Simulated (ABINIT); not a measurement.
Two runs on MoS2 (P6_3/mmc).

The database entry behind the starting cell differs from later determinations by our own check (about 0.3 % long), so it need not match the best structure at ambient conditions.

```
Mo S
1.0
     3.16900    0.00000    0.00000
    -1.58450    2.74443    0.00000
     0.00000    0.00000   12.32400
Mo S
2 4
Direct
  0.33333 0.66667 0.25000
  0.66667 0.33333 0.75000
  0.33333 0.66667 0.62300
  0.66667 0.33333 0.12300
  0.33333 0.66667 0.87700
  0.66667 0.33333 0.37700
```

The cell and positions come from the Crystallography Open Database and are kept as given unless a step says otherwise.

The first (ABINIT, G0W0 on PBE, norm-conserving files, 6×6×1 mesh, 156 bands, screening to 130.6 eV, Godby-Needs plasmon pole) moved the gap on the mesh from 0.89 eV to 1.19 eV.

Question: What gap does the second give (ABINIT, evGW on PBE, norm-conserving files, 6×6×1 mesh, 156 bands, screening to 130.6 eV, Godby-Needs plasmon pole, carried to self-consistency)?

1.29 eV, that is +0.10 eV from the first. Updating W too weakens the screening and widens the gap further.

The 6×6×1 mesh is coarse for this cell, which bears on the long-range parts of exchange and screening.

In the updated screening the q = 0 part is built from Kohn-Sham bands under a rigid shift, the other q from the quasiparticle levels.

Wall times in the study that this comes from, which may hold more runs than are used here (ABINIT, PBE, MoS2, 6 atoms, cutoff 36 Ha), all on 4 MPI ranks of Arm Neoverse V2, shared host:

| run | k-mesh | bands | screening cutoff | frequencies | runs | wall time |
| --- | --- | --- | --- | --- | --- | --- |
| SCF | 6×6×2 | – | – | – | 1 | 44 s |
| states at fixed density | 6×6×1 | 170 | – | – | 1 | 86 s |
| screening | 6×6×1 | 156 | 4.8 Ha | plasmon pole | 1 | 2 min |
| G0W0 self-energy | 6×6×1 | 156 | 4.8 Ha | plasmon pole | 1 | 33 s |
| screening, one cycle | 6×6×1 | 156 | 4.8 Ha | plasmon pole | 4 | 41 to 81 s each |
| evGW self-energy, one cycle | 6×6×1 | 156 | 4.8 Ha | plasmon pole | 2 | 9 min each |

Each time is that of one step. Some steps read the files of earlier runs, which need not all be listed here.

[Paths, hosts, dates, memory and timing lines, banners, echoed tables and standing remarks are left out of the program output.]

[Logs are printed without paths, hosts, clocks, repeated set-up lines and the standing remarks that a program may print on its own settings, such as how far it seeks lower states.]

[Runs of the session that timed out or met a known fault of the program may be left out.]

[Hosts, paths, dates, database ids (printed as entryN), source tags and the programs' standing remarks are cut or masked in the printed files.]

[G0W0 gaps are taken among the corrected bands and points alone; a level outside them can change the order at an edge.]

[Where the unnamed code stands beside ABINIT at settings called matched, ABINIT's density can come from a denser mesh and the files from another edition; pairs whose starting gaps differed by over 0.03 eV were left out, so agreement reads better than it is.]
